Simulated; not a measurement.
# Sb_Ga in GaN (F-43m), charge +2, part 2 of 2

Aim: the structure, spin and electronic states of Sb_Ga in GaN (F-43m) with charge +2. The model is a cell of 54 host atoms with 1 Ga taken out and 1 Sb put in.

Plane-wave PAW DFT, r2SCAN; relaxation and single points of a defect supercell at fixed charge in a uniform background.

So far: Set-up; Relaxing the atoms, r2SCAN.

### 3. Single point

Level of this step: plane-wave PAW DFT, r2SCAN; single point of a charged defect supercell on the structure relaxed with r2SCAN; PAW set soft_1.

This run also reports how far each state near the gap is spread.

qp2.point/input.yaml reads:

```yaml
crystal:
  checkpoint: "../qp2.relax.run"
  host: checkpoint
total_charge: 2
basis:
  ecutwfc: 500
  xc_grid: 2
hamiltonian:
  xc: r2scan
  pseudopotentials: { kind: paw, paw: { folder: soft_1 } }
kpoints:
  mp_grid: { grid: [2, 2, 2], shift: [0.5, 0.5, 0.5] }
scf:
  occupations: { method: fixed }
  max_iter: 100
output:
  forces: true
  eigenvalues: true
  charged_corrections:
    epsilon: 6.0
    static_epsilon: 10.56
    defect_position: [0.333333, 0.666667, 0.666667]
  eigenstates: { localisation: true }
  populations: true
  band_densities: [{ bands: [v1, v1] }, { bands: [c1, c1] }]
  write_density: true
  write_potential: true
  volumetric_format: npy
checkpoint:
  read: "../qp2.relax.run"
  write: "../qp2.point.run"
  compress: false
  write_wavefunctions: false
  write_every: 100000
```

Run with:

```sh
dft run input.yaml --threads 4 --pin off --max-ram 15073MiB --backend cpu --events-out ev --progress --plain --runs-dir out
```

Numbers of over 12 decimals in the logs are rounded to 6 here.

Output:

```text
[...]
crystal.checkpoint: the structure is that of <dir>, a `relax` run, at its step 4: its result, under r2scan at a charge of 2 e; 54 atoms read, 0 with a starting moment; crystal.structure_sha256 for this input is
[...]
Crystal: 54 atoms, lattice volume = 614.353 Å³
Basis set: ecut = 500 eV, 15593 PW (Γ), exchange–correlation on 144×144×144 points (8 copies of the dense FFT grid, shifted against one another)
Bands: 297, of which v1, the nominal top of the filled ones, is band 243 counted from 1 (242 counted from 0)
Symmetry: 1 space group operations
[...]
k-points: 4 of 8 (time reversal used)
[...]
SCF iter   1: F=—  HF=-115490.410149 eV  |F-HF|=—  |Δ(HF+E_count)|=         —  Δρ=9.60e-7  dr2=5.47e-9  dr2_τ=4.59e-10  ethr=3.56e-12  ⟨swp⟩=3.0  Hψ=2931  notcnv=0
[...]
SCF iter   2: F=-115490.410149 eV  HF=-115490.410149 eV  |F-HF|=1.19e-9  |Δ(HF+E_count)|=   1.86e-9  Δρ=6.13e-7  dr2=2.49e-9  dr2_τ=4.23e-11  ethr=1.13e-12  ⟨swp⟩=6.0  Hψ=5975  notcnv=0
SCF 1 converged in 2 iterations: F = -115490.410149 eV  dr2 = 2.49e-9
[...]
SCF converged after 2 iterations
Free energy (F): -115490.410149 eV
[...]
Internal energy: -115490.410149 eV  (E = F + TS)
E sigma→0 (E₀):  -115490.410149 eV
Fermi energy:    9.637420 eV
[...]
--- Forces (eV/Å), atoms counted from 1 ---
  atom   1  Ga    -0.00256745    -0.00044511    -0.00074039
  atom   2  N     -0.00167658    -0.00012415     0.00225482
  [... 15 atoms left out ...]
  atom  18  N     -0.01263572     0.00345088     0.00990469
  [... 2 atoms left out ...]
  atom  21  Ga     0.00445152    -0.00083872    -0.00175495
  [... 8 atoms left out ...]
  atom  30  N      0.00486702    -0.01249308     0.00350752
  [... 2 atoms left out ...]
  atom  33  Ga     0.00314822    -0.00242867    -0.00405090
  atom  34  N      0.00262732     0.00649396    -0.00816448
  atom  35  Sb    -0.00083716    -0.00634594     0.00052497
  atom  36  N     -0.00122484    -0.00084913    -0.00276891
  [... 10 atoms left out ...]
  atom  47  Ga    -0.00848269    -0.00035298     0.00509297
  [... 3 atoms left out ...]
  atom  51  Ga     0.00390527     0.00004560    -0.00044583
  [... 1 atom left out ...]
  atom  53  Ga    -0.00485370     0.00026922     0.00173030
  [... 1 atom left out ...]
  max |Σ_I F_I| component: 7.25e-4 eV/Å
--- Charged-cell corrections in eV (Makov–Payne, q = +2.000 e, ε = 6.000 of the electrons, 10.560 with the ions) ---
[...]
E_corr1          = +1.630788  (monopole, q²α_M/2εL)
  F Makov-Payne    = n/a  (the rows are of the electrons' constant alone; dft place-levels tells what screens the charge)
[...]
--- Band table (eV) ---
[...]
[... further k-points left out ...]
--- Löwdin populations: 54 sites ---
  site symbol       q [e]
     0     Ga     12.1361
     1      N      5.7886
  [... 15 atoms left out ...]
    17      N      5.8178
  [... 2 atoms left out ...]
    20     Ga     12.1490
  [... 8 atoms left out ...]
    29      N      5.8179
  [... 2 atoms left out ...]
    32     Ga     12.1490
    33      N      5.8179
    34     Sb     13.0516
    35      N      5.8177
  [... 10 atoms left out ...]
    46     Ga     12.1490
  [... 3 atoms left out ...]
    50     Ga     12.1490
  [... 1 atom left out ...]
    52     Ga     12.1491
  [... 1 atom left out ...]
  spilling = 0.001740 (of n_electrons = 486.000000)
--- Band densities, each state counted as filled ---
  window                                       electrons  max residual (eV)  cut levels
  bands: [v1, v1]                               2.000000             2.3e-9           1
  bands: [c1, c1]                               2.000000             9.6e-6           0
```

It took 53 s on 4 threads of Arm Neoverse V2, shared host; peak memory 4.3 GiB; 3.4 min of CPU time.

States next to the filling edge at the first k-point, on the run's own zero (eigenstates.tsv). The participation number counts the atoms that a state is spread over, of 54; bands count from 0.

```
spin  band  energy (eV)  occupation  participation  largest share on  share
both   237        8.944        2.00           28.6               N52   0.05
both   238        8.958        2.00           25.3               N38   0.09
both   239        9.159        2.00           34.1               N38   0.05
both   240        9.159        2.00           34.1               N38   0.05
both   241        9.637        2.00           30.3               N40   0.06
both   242        9.637        2.00           30.3                N2   0.06
both   243       12.060        0.00           22.5              Sb35   0.12
both   244       13.374        0.00           27.1              Sb35   0.12
both   245       13.902        0.00           22.7              Sb35   0.14
both   246       13.955        0.00           21.6              Sb35   0.16
both   247       13.955        0.00           21.6              Sb35   0.16
```

Under r2SCAN at the first k-point of a 2×2×2 shifted mesh, the highest filled state is spread over 30 of 54 atoms, and the lowest empty one, 2.42 eV above it, is spread over 23 of 54 atoms.

Valence electrons by atom (Löwdin), nearest atoms first, with the excess over far atoms of the same element, which can also hold differences between inequivalent host sites (the log counts sites from 0):

```
atom  distance from the centre (Å)  electrons  excess
Sb35                          0.00     13.052       -
 N34                          1.99      5.818   0.030
 N30                          1.99      5.818   0.030
 N36                          1.99      5.818   0.030
 N18                          1.99      5.818   0.030
Ga47                          3.24     12.149   0.013
Ga51                          3.24     12.149   0.013
Ga33                          3.24     12.149   0.013
```

Smooth density of the highest filled band in the ac plane at fractional y = 0.667, through the centre, with atoms of Ga and Sb within 0.45 Å of it.

Ten steps, logarithmic in the rise over the least value, from '_' (0.00 × 1e-2 Å⁻³) to '@' (2.35 × 1e-2 Å⁻³), each cell a mean:
```
**++::..::----::--****--..::----::++%%##==....::::..==
..::..____....____....::..__......::--====::..________
--==--::..______..::----::..____..--++****++--..____..
--++**++--..____..--++++++--..__..--**%%%%##++--..__..
::++####++--..__..::==****++--..__..==##@@@@##++::..__
__::++**++==::..__..::==****==::::::..==##%%%%**--::::
::__..--==--::..::..__::==++==--::++==..--++****====**
%%--__..::::....::--..__::----::::##%%++__::====--==%%
%%**::____..____..::::..__......__==%%##::__..::::..++
--==--::__________......________..::--==--::..______..
++****++--..____..::::--::..____..--++****++--..__..--
++##%%##++--..____::==++==--..__..--**%%%%%%**--....--
==##@@@@%%**--..__..--****++--..__..==##@@@@%%++--__..
..==%%@@@@##++::..__::++####++::....::++%%@@@@##==::::
==..==##%%##++==++::__::++**++--::++--..==##%%##++==**
@@++..--++++====%%%%--__..----::::##%%++..--++++====%%
%%##--__::----..++%%**--__......__==##**--..::--::..++
------..__....__..::----..________..----::........__..
==++++==::..__..::======--::..__..::==++++==::..__..--
++##%%##++--..__::==**##**++--..__::++######++--....--
==##@@@@%%**--....--**%%@@%%++--....--##%%@@##++::....
::++%%@@@@##++::....--##@@@@##++--::..==##@@%%**==::..
==..==##%%##++==**==__==##%%##++==**==..==**##**====**
%%++..==++**++==%%%%++..--++**++==@@@@++..--==++====%%
```
Columns run along a (9.5 Å), rows up along c (9.5 Å). Atoms in or near the plane, at fractional coordinates: Ga at (0.00, 0.01), Ga at (0.00, 0.33), Ga at (0.00, 0.66), Ga at (0.33, 0.01), Ga at (0.33, 0.33), Sb at (0.33, 0.67), Ga at (0.67, 0.00), Ga at (0.68, 0.33), Ga at (0.68, 0.66).

Smooth density of the lowest empty band in the ac plane at fractional y = 0.667, through the centre, with atoms of Ga and Sb within 0.45 Å of it.

Ten even steps from '_' (-8.09 × 1e-2 Å⁻³) to '@' (8.31 × 1e-2 Å⁻³), each cell a mean:
```
==++++++++++++++++==++++++++++================++++++++
++++++++++++++++++++++++++++++++++==========++++++++++
++++====++++++++++====++++++++++++==========++++++++++
++++++++++++****++==++++++++++++++++==========++++++++
++++++##++++##%%##++++##**++++++++++++++++++++++++++++
++++++%%##++**@@@@**++##%%++++++++++++++++++++++++++++
++++++++**++++********++**++++++++++++++++++++++++++++
==++++====++****..__++**++++==++++====++==========++==
==++++++++++##@@##..++@@%%**++++++++==================
==++++++++++**%%@@##**%%@@##++++++++++++==============
========++++++****++++++****++++++++==================
====++====++++++++==++**++++++++++++====++============
====++++++==++++++==++%%##++++++++++==++++++==========
====++++++====++++++++++**++++++++++====++++++====++++
++++====++====++++++++++++++==++++++++============++==
====++========++====++++++++++++++================++==
====++++==============++++++++++++++==============++++
++++++++==========++++++++++++++++++++++============++
======================++++++++++++++++++==============
====================++++++++++++++++==++++++==========
====++++============++++++++==========++++++++========
====++++++==========++++++++============++++++++======
++====++++====++==++++++++++==============++++++++++==
==============++======++++====================++++++==
```
Columns run along a (9.5 Å), rows up along c (9.5 Å). Atoms in or near the plane, at fractional coordinates: Ga at (0.00, 0.01), Ga at (0.00, 0.33), Ga at (0.00, 0.66), Ga at (0.33, 0.01), Ga at (0.33, 0.33), Sb at (0.33, 0.67), Ga at (0.67, 0.00), Ga at (0.68, 0.33), Ga at (0.68, 0.66).

Valence density in the ac plane at fractional y = 0.667, through the centre, with atoms of Ga and Sb within 0.45 Å of it. It is the smooth field of the valence electrons, not physical close to the nuclei.

Ten steps, logarithmic in the rise over the least value, from '0' (0 e/Å³) to '9' (37 e/Å³), each cell a mean:
```
863100025863100026873100025
332000001232000001342100001
111100000111100000111100000
112110000112110000112110000
122211111122221000122221000
112222233222221112112221111
421222356532221136522221246
951111257763111148972111259
972000136764100015984100037
442100012453100001343100002
111100000122100000111100000
112110000112110000112110000
122221000122211000122221000
112221111112221111112221122
521221246421221136522221246
962111159951111148972111159
873100027973000015984100026
342100002442100001343100001
111100000111100000111100000
112110000112110000112110000
122221000122221000122221000
112221122112221122112221122
622221257632221246521221257
962111159962111149962111159
```
Columns run along a (9.5 Å), rows up along c (9.5 Å). Atoms in or near the plane, at fractional coordinates: Ga at (0.00, 0.01), Ga at (0.00, 0.33), Ga at (0.00, 0.66), Ga at (0.33, 0.01), Ga at (0.33, 0.33), Sb at (0.33, 0.67), Ga at (0.67, 0.00), Ga at (0.68, 0.33), Ga at (0.68, 0.66).

From the caveats of place-levels on the r2SCAN run of this state at a 2×2×2 shifted mesh, each cut to its opening words:

- charge +2: it parts from the run at its places by a charge that spreads by about 1.6 Å along one vector (1.3 Å or more is wide), by its potential at epsilon 6, taken for [...]
- charge +2: its alignment with the host at atomic sites is doubtful: the mean over the far sites moves by -0.1372 eV from their farther parts to their nearer, more than [...]

### 4. What came out

* charge: +2
* total moment: none, the run has no spin polarisation
* energy gained in the first finished relaxation of this state as set up: 1.82 eV, from the randomly displaced start
* largest displacement from the ideal sites: 0.07 Å
* neighbours of Sb35: N 1.99, N 1.99, N 1.99, N 1.99, Ga 3.24, Ga 3.24, Ga 3.24, Ga 3.24, Ga 3.24, Ga 3.24, Ga 3.24, Ga 3.24, Ga 3.24, Ga 3.24 Å
* move of Sb35 off its site: 0.00 Å
* highest filled state at the first k-point: spread over 30 of 54 atoms
* lowest empty state at the first k-point: 2.42 eV above it, spread over 23 of 54 atoms

In words: At charge +2 the cell relaxes by 1.82 eV from its start (a figure that depends in part on that start) in its first finished relaxation; after the last one (r2SCAN) atoms stand up to 0.07 Å from the ideal sites; at the first k-point the highest filled state is spread over 30 of 54 atoms and the lowest empty one lies 2.42 eV above it. place-levels (r2SCAN) holds charge +2 at 0 μB, and puts (+2/+1) at 1.95 eV above the valence top, with a gap of 2.17 eV. The energy fell by 1.816 eV from the randomly displaced start; against the sites as typed, Ga51 ends farthest off, by 0.07 Å. Against a neutral run at the same places, place-levels reads the difference in charge as wide (1.61 Å where it is widest against the cell, wide from 1.35 Å); the carrier so read can be that of either run. Limits: r2SCAN makes the gap too small and tends to spread out bound carriers; spin–orbit coupling, which can matter with heavy atoms, is left out.

[Logs are printed without paths, hosts, clocks, repeated set-up lines and the standing remarks that a program may print on its own settings, such as how far it seeks lower states.]

[Hosts, paths, dates, database ids (printed as entryN), source tags and the programs' standing remarks are cut or masked in the printed files.]

[A defect's name tells the site on which it was built; relaxed atoms can leave that site.]

[For some hosts the program warned that the k-mesh of the response run may be too coarse for force constants and the static dielectric constant; such warnings are not shown here.]
